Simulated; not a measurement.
Rows from a G0W0 calculation on ZnGeP2 (I-42d) (G0W0 on PBE, plane waves, PAW; PAW set soft_1; 4×4×4 mesh, 128 empty bands, screening to 50 eV, PAW set soft_1 files), in eV. Spin-orbit coupling is left out.

The database entry behind the starting cell differs from later determinations by our own check (c about 0.5 % long), so it need not match the best structure at ambient conditions.

```csv
row,k,band,start,Σx,Σc at the solution,Vxc
A,Γ,c1,8.632,-11.212,-3.464,-15.497
B,Γ,v2,7.226,-18.117,1.713,-16.297
C,Γ,v1,7.308,-18.128,1.718,-16.293
D,Γ,c2,8.707,-7.755,-3.417,-11.352
```

Question: Give the quasiparticle energies and the shift of each level.

The quasiparticle equation reads E = start + Σx + Σc(E) − Vxc.

```csv
row,E (eV),shift (eV)
A,9.453,+0.821
B,7.119,−0.107
C,7.191,−0.117
D,8.888,+0.180
```

The gap over the computed points goes from 1.19 eV to 1.70 eV.

Limits: not at the basis limit; no spin-orbit coupling.

The run (G0W0, PBE, ZnGeP2, 8 atoms, k-mesh 4×4×4, cutoff 420 eV, 128 empty bands, screening cutoff 50 eV, contour deformation) took 14 s on 1 × NVIDIA H100 80GB HBM3 (shared by up to 6 runs) with 2 threads of AMD EPYC 7R13 (Zen 3), shared host.

[Paths, hosts, dates, memory and timing lines, banners, echoed tables and standing remarks are left out of the program output.]

[Logs are printed without paths, hosts, clocks, repeated set-up lines and the standing remarks that a program may print on its own settings, such as how far it seeks lower states.]

[Runs of the session that timed out or met a known fault of the program may be left out.]

[Cells called generated may have been cut or substituted from an entry of the Crystallography Open Database or the Materials Project.]

[Hosts, paths, dates, database ids (printed as entryN), source tags and the programs' standing remarks are cut or masked in the printed files.]
